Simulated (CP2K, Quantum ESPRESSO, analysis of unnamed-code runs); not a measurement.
# F_K in KF (Fm-3m): levels and formation energies (CP2K)

Question: at which Fermi levels does F_K in KF (Fm-3m) change its charge? Model: a cell of 64 host atoms with 1 K taken out and 1 F put in.

Main program and level: CP2K 2026.2; CP2K Gaussian and plane waves DFT, PBEsol, SR-DZVP basis, GTH potentials; charged supercells in a uniform background, point-charge correction with alignment at far sites; energies and band edges count from a defect-free reference that was run again at each level.

## (1) Starting point

The cell holds 64 atoms: 31 K and 33 F. Cell: a = 10.618 Å, b = 10.618 Å, c = 10.618 Å, α = 90.0°, β = 90.0°, γ = 90.0°. It derives from KF (space group Fm-3m). Nearest the centre at fractional (0.500, 0.503, 0.501): F57 at 0.00 Å, F46 at 2.63 Å, F63 at 2.66 Å, F61 at 2.67 Å, F53 at 2.67 Å, F62 at 2.67 Å, F31 at 2.67 Å, K58 at 3.74 Å.

Known beforehand: the electronic dielectric constant, 2.02, and the static one, 6.24, from a response run on this crystal (DFPT, PBEsol, Quantum ESPRESSO) at that run's own cell.

The cell's shortest repeat is 10.6 Å.

The lattice is that of the generated start and is not relaxed at this level, so the cell is under some stress. The defect cells started from host positions that belonged to a slightly different cell and were relaxed from there (far atoms can keep part of that offset, which is not corrected); the defect-free reference was therefore run again, with its atoms relaxed in this cell from the symmetric sites after random displacements of about 0.02 Å, and all energies, band edges, site potentials and the largest displacements by state count from it. The distances above are those of the first positions.

## (2) Band edges

Levels are counted from the valence top, which comes from the defect-free supercell, zone centre alone; the energy of the host comes from the defect-free supercell at the defects' own k-points, so that the host's part of the sampling error cancels.

The reference run again (same program, basis, grids and k-point as the defect cells; input and log not shown here) gives a total energy of -45692.276 eV, 0.219 eV below the mismatched cell, a highest filled level at 0.474 eV and a lowest empty one at 6.669 eV on its own zero.

The gap at this level is 6.20 eV.

Test of the sampling: at the zone centre alone the host's energy lies 6 meV an atom above its value on a dense mesh of the primitive cell, both taken in plane waves, close enough for the relaxations.

## (3) Relaxing each charge state

Each state starts from the atoms near the defect displaced at random, so that no symmetry of the ideal site is imposed. An odd electron count needs spin polarisation, and the total moment is held fixed to keep the state apart from its neighbours in spin. Charge −2 is shown in full.

The input, defect.inp:

```
&GLOBAL
  PROJECT defect
  RUN_TYPE GEO_OPT
  PRINT_LEVEL LOW
&END GLOBAL
&FORCE_EVAL
  METHOD QS
  &DFT
    BASIS_SET_FILE_NAME BASIS_MOLOPT
    POTENTIAL_FILE_NAME GTH_POTENTIALS
    CHARGE -2
    &MGRID
      CUTOFF 500
      REL_CUTOFF 45
      NGRIDS 5
    &END MGRID
    &QS
      METHOD GPW
      EPS_DEFAULT 1.0E-10
      EXTRAPOLATION USE_PREV_P
    &END QS
    &SCF
      SCF_GUESS ATOMIC
      EPS_SCF 1.0E-5
      MAX_SCF 150
      ADDED_MOS 16
      CHOLESKY OFF
      EPS_EIGVAL 1.0E-7
      &DIAGONALIZATION ON
        ALGORITHM STANDARD
      &END DIAGONALIZATION
      &MIXING ON
        METHOD BROYDEN_MIXING
        ALPHA 0.4
        BETA 1.5
        NBUFFER 8
      &END MIXING
      &SMEAR ON
        METHOD FERMI_DIRAC
        ELECTRONIC_TEMPERATURE [K] 116.045
      &END SMEAR
    &END SCF
    &XC
      &XC_FUNCTIONAL
        &GGA_X_PBE_SOL
        &END GGA_X_PBE_SOL
        &GGA_C_PBE_SOL
        &END GGA_C_PBE_SOL
      &END XC_FUNCTIONAL
    &END XC
    &PRINT
      &KPOINTS ON
      &END KPOINTS
      &MULLIKEN ON
        &EACH
          QS_SCF 0
          GEO_OPT 0
          CELL_OPT 0
          MD 0
        &END EACH
        ADD_LAST NUMERIC
      &END MULLIKEN
      &MO ON
        ENERGIES T
        OCCUPATION_NUMBERS T
        &EACH
          QS_SCF 0
          GEO_OPT 0
          CELL_OPT 0
          MD 0
        &END EACH
        ADD_LAST NUMERIC
      &END MO
      &E_DENSITY_CUBE ON
        STRIDE 2 2 2
        &EACH
          QS_SCF 0
          GEO_OPT 0
          CELL_OPT 0
          MD 0
        &END EACH
        ADD_LAST NUMERIC
      &END E_DENSITY_CUBE
      &V_HARTREE_CUBE ON
        STRIDE 2 2 2
        &EACH
          QS_SCF 0
          GEO_OPT 0
          CELL_OPT 0
          MD 0
        &END EACH
        ADD_LAST NUMERIC
      &END V_HARTREE_CUBE
    &END PRINT
  &END DFT
  &SUBSYS
    &CELL
      A 10.6176536000 0.0000000000 0.0000000000
      B 0.0000000000 10.6176536000 0.0000000000
      C 0.0000000000 0.0000000000 10.6176536000
      PERIODIC XYZ
    &END CELL
    &COORD
      K   -0.0265116500 -0.0195521344 -0.0282979469
      K   -0.0222366500 2.6502338656 2.6371000531
      K   2.6416963500 -0.0246201344 2.6641280531
      K   2.6603313500 2.6501938656 -0.0237939469
      F   -0.0294146500 -0.0270231344 2.6510840531
      F   0.0041073500 2.6736818656 -0.0516639469
      F   2.6395263500 -0.0270191344 -0.0172549469
      F   2.6396633500 2.6410448656 2.6504770531
      K   -0.0232996500 -0.0152561344 5.3230810531
      K   -0.0072416500 2.6496728656 7.9750660531
      K   2.6483623500 -0.0394691344 7.9964960531
      K   2.6931612871 2.6446865979 5.3492942498
      F   -0.0297666500 -0.0259021344 7.9905420531
      F   0.0017633500 2.6744968656 5.2898860531
      F   2.6386123500 -0.0268291344 5.3882820531
      F   2.6724753500 2.6111918656 7.9615970531
      K   -0.0180716500 5.3231668656 -0.0209549469
      K   -0.0292656500 7.9787998656 2.6381290531
      K   2.5970433633 5.3201849456 2.6666382282
      K   2.6459883500 7.9775698656 -0.0325219469
      F   -0.0296496500 5.3110788656 2.6513390531
      F   -0.0289226500 7.9805718656 -0.0868229469
      F   2.6393423500 5.3103458656 -0.0181569469
      F   2.6381303500 7.9795558656 2.6506420531
      K   -0.0198006500 5.3221868656 5.3227860531
      K   -0.0131006500 7.9815158656 7.9697600531
      K   2.6879215825 5.3405048289 7.9982811493
      K   2.6879537100 7.9625096244 5.2861426081
      F   0.0001223500 5.3377708656 8.0177340531
      F   -0.0290066500 7.9800898656 5.3197690531
      F   2.6003670196 5.3173902928 5.2904253961
      F   2.6742213500 7.9468708656 7.9585520531
      K   5.3146973500 -0.0174351344 -0.0273569469
      K   5.2904496792 2.6817326893 2.6235536018
      K   7.9749213500 -0.0284351344 2.6532900531
      K   7.9941963500 2.6502878656 -0.0173719469
      F   5.3066913500 -0.0261901344 2.6503490531
      F   5.3395713500 2.6719798656 0.0121470531
      F   7.9761353500 -0.0267361344 -0.0182169469
      F   7.9766313500 2.6415078656 2.6514570531
      K   5.3110903500 -0.0026451344 5.3081900531
      K   5.3335204347 2.6970114348 8.0032824874
      K   7.9797063500 -0.0299211344 7.9861850531
      K   7.9703466173 2.6974858092 5.3062483119
      F   5.3085293500 -0.0264721344 7.9231440531
      F   5.3549053082 2.7040367774 5.3386852041
      F   7.9767643500 -0.0258211344 5.3209000531
      F   7.9775323500 2.6418298656 7.9905470531
      K   5.3180853500 5.3219648656 -0.0131509469
      K   5.2827467131 7.9498295038 2.6224423203
      K   8.0183197581 5.3161707474 2.6815828031
      K   7.9814883500 7.9755678656 -0.0258059469
      F   5.2672701984 5.2920691308 2.6743742690
      F   5.3075573500 7.9803608656 -0.0190269469
      F   7.9762063500 5.3108068656 -0.0179389469
      F   7.9765753500 7.9792188656 2.6503440531
      F   5.3296405345 5.3125094732 5.2838775268
      K   5.3394882868 8.0010282168 8.0163899090
      K   7.9850974611 5.3477114060 7.9584642612
      K   8.0331519469 7.9762791861 5.3147960800
      F   5.3202621511 5.3188050353 7.9427181385
      F   5.3603097481 7.9681908751 5.2720123612
      F   8.0197385749 5.2910578438 5.3054422142
      F   7.9760893500 7.9788998656 7.9904270531
    &END COORD
    &KIND K
      BASIS_SET DZVP-MOLOPT-SR-GTH-q9
      POTENTIAL GTH-PBE-q9
    &END KIND
    &KIND F
      BASIS_SET DZVP-MOLOPT-SR-GTH-q7
      POTENTIAL GTH-PBE-q7
    &END KIND
    &PRINT
      &ATOMIC_COORDINATES ON
      &END ATOMIC_COORDINATES
      &CELL ON
      &END CELL
    &END PRINT
  &END SUBSYS
  &PRINT
    &FORCES ON
    &END FORCES
  &END PRINT
&END FORCE_EVAL
&MOTION
  &GEO_OPT
    OPTIMIZER BFGS
    MAX_ITER 80
    MAX_FORCE [eV*angstrom^-1] 0.04
    RMS_FORCE [eV*angstrom^-1] 0.04
    MAX_DR 5.0E-2
    RMS_DR 3.0E-2
  &END GEO_OPT
  &PRINT
    &TRAJECTORY ON
    &END TRAJECTORY
    &CELL ON
    &END CELL
    &FORCES ON
    &END FORCES
    &RESTART OFF
    &END RESTART
    &RESTART_HISTORY OFF
    &END RESTART_HISTORY
  &END PRINT
&END MOTION
```

Command:

```console
$ OMP_NUM_THREADS=1 cp2k.psmp -i defect.inp -o defect.out
```

Numbers of over 12 decimals in the logs are rounded to 6 here.

Log:

```text
CP2K| version string:                                       CP2K version 2026.2
 CP2K| Input file name                                                defect.inp

[...]
GLOBAL| Basis set file name                                        BASIS_MOLOPT
 GLOBAL| Potential file name                                      GTH_POTENTIALS
[...]
GLOBAL| Project name                                                     defect
 GLOBAL| Run type                                                        GEO_OPT
[...]
GLOBAL| Total number of message passing processes                             1
 GLOBAL| Number of threads for this process                                    1
[...]
CELL| Volume [angstrom^3]:                                          1196.976591
 CELL| Vector a [angstrom]:      10.618     0.000     0.000   |a| =    10.617654
 CELL| Vector b [angstrom]:       0.000    10.618     0.000   |b| =    10.617654
 CELL| Vector c [angstrom]:       0.000     0.000    10.618   |c| =    10.617654
 CELL| Angle (b,c), alpha [degree]:                                    90.000000
 CELL| Angle (a,c), beta  [degree]:                                    90.000000
 CELL| Angle (a,b), gamma [degree]:                                    90.000000
 CELL| Numerically orthorhombic:                                             YES
 CELL| Periodicity                                                           XYZ

[...]
TOTAL NUMBERS AND MAXIMUM NUMBERS

  Total number of            - Atomic kinds:                                   2
                             - Atoms:                                         64
                             - Shell sets:                                    64
                             - Shells:                                       351
                             - Primitive Cartesian functions:                351
                             - Cartesian basis functions:                    927
                             - Spherical basis functions:                    863

  Maximum angular momentum of- Orbital basis functions:                        2
                             - Local part of the GTH pseudopotential:          2
                             - Non-local part of the GTH pseudopotential:      3

 MODULE QUICKSTEP: ATOMIC COORDINATES IN ANGSTROM

   Atom Kind Element         X             Y             Z       Z(eff)     Mass
[... as in the input ...]

 SCF PARAMETERS         Density guess:                                    ATOMIC
                        --------------------------------------------------------
                        max_scf:                                             150
                        max_scf_history:                                       0
                        max_diis:                                              4
                        --------------------------------------------------------
                        eps_scf:                                        1.00E-05
                        eps_scf_history:                                0.00E+00
                        eps_diis:                                       1.00E-01
                        eps_eigval:                                     1.00E-07
                        --------------------------------------------------------
                        level_shift [a.u.]:                             0.000000
                        added MOs                                        16    0
                        --------------------------------------------------------
                        Mixing method:                            BROYDEN_MIXING
                                                charge density mixing in g-space
                        --------------------------------------------------------
                        Smear method:                                FERMI_DIRAC
                        Electronic temperature [K]:                        116.0
                        Electronic temperature [a.u.]:                  3.67E-04
                        Accuracy threshold:                             1.00E-10
                        --------------------------------------------------------
                        No outer SCF

 BFGS| Use rational function optimization for step estimation:                NO
 BFGS| Use model Hessian for initial guess:                                  YES
 BFGS| Restart Hessian:                                                       NO
 BFGS| Trust radius:                                                       0.472

[...]
***                     STARTING GEOMETRY OPTIMIZATION                      ***
 ***                                   BFGS                                  ***
[...]
Extrapolation method: initial_guess

 Number of electrons:                                                        512
 Number of occupied orbitals:                                                256
 Number of molecular orbitals:                                               272

 Number of orbital functions:                                                863
 Number of independent orbital functions:                                    863

 SCF WAVEFUNCTION OPTIMIZATION

  Step     Update method    Convergence         Total energy    Change
[...]
OPT| Maximum step size is converged                                         YES
 OPT|
 OPT| RMS step size                                                 0.0026882241
 OPT| Convergence limit for RMS step size                           0.0300000000
 OPT| RMS step size is converged                                             YES
 OPT|
 OPT| Maximum gradient                                              0.0006348450
 OPT| Convergence limit for maximum gradient                        0.0007778762
 OPT| Maximum gradient is converged                                          YES
 OPT|
 OPT| RMS gradient                                                  0.0001400432
 OPT| Convergence limit for RMS gradient                            0.0007778762
 OPT| RMS gradient is converged                                              YES
 OPT| **************************************************************************

[...]
***                    GEOMETRY OPTIMIZATION COMPLETED                      ***
[...]
write_final_structure: Optimization converged, writing XYZ file gladly:
  defect-FINAL-1_22.xyz

 write_final_structure: Optimization converged, writing CIF file gladly:
  defect-FINAL-1_22.cif

 write_final_structure: Done!

                    Reevaluating energy at the minimum

 Extrapolation method: previous_p

 Number of electrons:                                                        512
 Number of occupied orbitals:                                                256
 Number of molecular orbitals:                                               272

 Number of orbital functions:                                                863
 Number of independent orbital functions:                                    863

 SCF WAVEFUNCTION OPTIMIZATION

  Step     Update method    Convergence         Total energy    Change
  ------------------------------------------------------------------------------
     1 Broy./Diag. 0.40E+00     0.00002621     -1674.7221713563 -1.67E+03
     2 Broy./Diag. 0.40E+00     0.00000209     -1674.7221387906  3.26E-05

  *** SCF run converged in     2 steps ***

  Electronic density on regular grids:       -511.9999997910        0.0000002090
  Core density on regular grids:              509.9999999790       -0.0000000210
  Total charge density on r-space grids:       -1.9999998120
  Total charge density g-space grids:          -1.9999998120

  Overlap energy of the core charge distribution:               0.000000
  Self energy of the core charge distribution:              -3893.160335
  Core Hamiltonian energy:                                   1016.744364
  Hartree energy:                                            1488.671904
  Exchange-correlation energy:                               -286.978072
  Electronic entropic energy:                                  -0.000000
  Fermi energy:                                                 0.225883

  Total energy:                                             -1674.722139
  Total energy (extrapolated to T->0):                      -1674.722139

 MO| EIGENVALUES AND OCCUPATION NUMBERS
 MO|
 MO|  Index      Eigenvalue [a.u.]        Eigenvalue [eV]             Occupation
 [... lower levels ...]
 MO|    247               0.014875               0.404758               2.000000
 MO|    248               0.014939               0.406516               2.000000
 MO|    249               0.015471               0.420990               2.000000
 MO|    250               0.015521               0.422335               2.000000
 MO|    251               0.028085               0.764220               2.000000
 MO|    252               0.028297               0.769994               2.000000
 MO|    253               0.029120               0.792382               2.000000
 MO|    254               0.132428               3.603559               2.000000
 MO|    255               0.132888               3.616066               2.000000
 MO|    256               0.132987               3.618756               2.000000
[...]
MO|    268               0.339470               9.237459               0.000000
 MO|    269               0.339892               9.248933               0.000000
 MO|    270               0.339974               9.251173               0.000000
 MO|    271               0.340328               9.260798               0.000000
 MO|    272               0.340610               9.268474               0.000000
 MO| Sum:                                                             512.000000
 MO| E(Fermi):            0.225883 a.u.          6.146587 eV
 MO| Band gap:            0.104359 a.u.          2.839747 eV

 The electron density is written in Cube    file format to the file:

 defect-ELECTRON_DENSITY-1_22.cube

 !-----------------------------------------------------------------------------!
                     Mulliken Population Analysis

 #  Atom  Element  Kind  Atomic population                           Net charge
       1     K        1          8.335452                              0.664548
       2     K        1          8.323296                              0.676704
       3     K        1          8.323619                              0.676381
       4     K        1          8.324593                              0.675407
       5     F        2          7.699687                             -0.699687
       6     F        2          7.699478                             -0.699478
       7     F        2          7.699689                             -0.699689
       8     F        2          7.699924                             -0.699924
       9     K        1          8.334013                              0.665987
      10     K        1          8.325066                              0.674934
[...]
60     K        1          8.321050                              0.678950
      61     F        2          7.661241                             -0.661241
      62     F        2          7.661864                             -0.661864
      63     F        2          7.661779                             -0.661779
      64     F        2          7.699319                             -0.699319
 # Total charge                            512.000000                 -2.000000

 !-----------------------------------------------------------------------------!

 ENERGY| Total FORCE_EVAL ( QS ) energy [hartree]          -1674.722139
```

The job ended after 48 min (1 thread of Arm Neoverse V2, shared host; peak memory 2.2 GiB).

The trajectory file begins after the first move, so step 0 below is not the start; the moves count from the displaced start. The last entry is the final structure solved once more.

[end of part 1 of 2]

[Logs are printed without paths, hosts, clocks, repeated set-up lines and the standing remarks that a program may print on its own settings, such as how far it seeks lower states.]

[Hosts, paths, dates, database ids (printed as entryN), source tags and the programs' standing remarks are cut or masked in the printed files.]

[For some hosts the program warned that the k-mesh of the response run may be too coarse for force constants and the static dielectric constant; such warnings are not shown here.]

[Charge tables in the logs are Mulliken or Hirshfeld populations, whose sizes and signs can differ; where basis functions stand at a vacancy, SIESTA counts their charge against the missing atom's valence.]

[In relaxation paths of CP2K, step 0 can be the structure after the first move, since the trajectory file begins there, and the last row can be the final structure solved once more.]

[This study's Quantum ESPRESSO runs used version 7.5.]
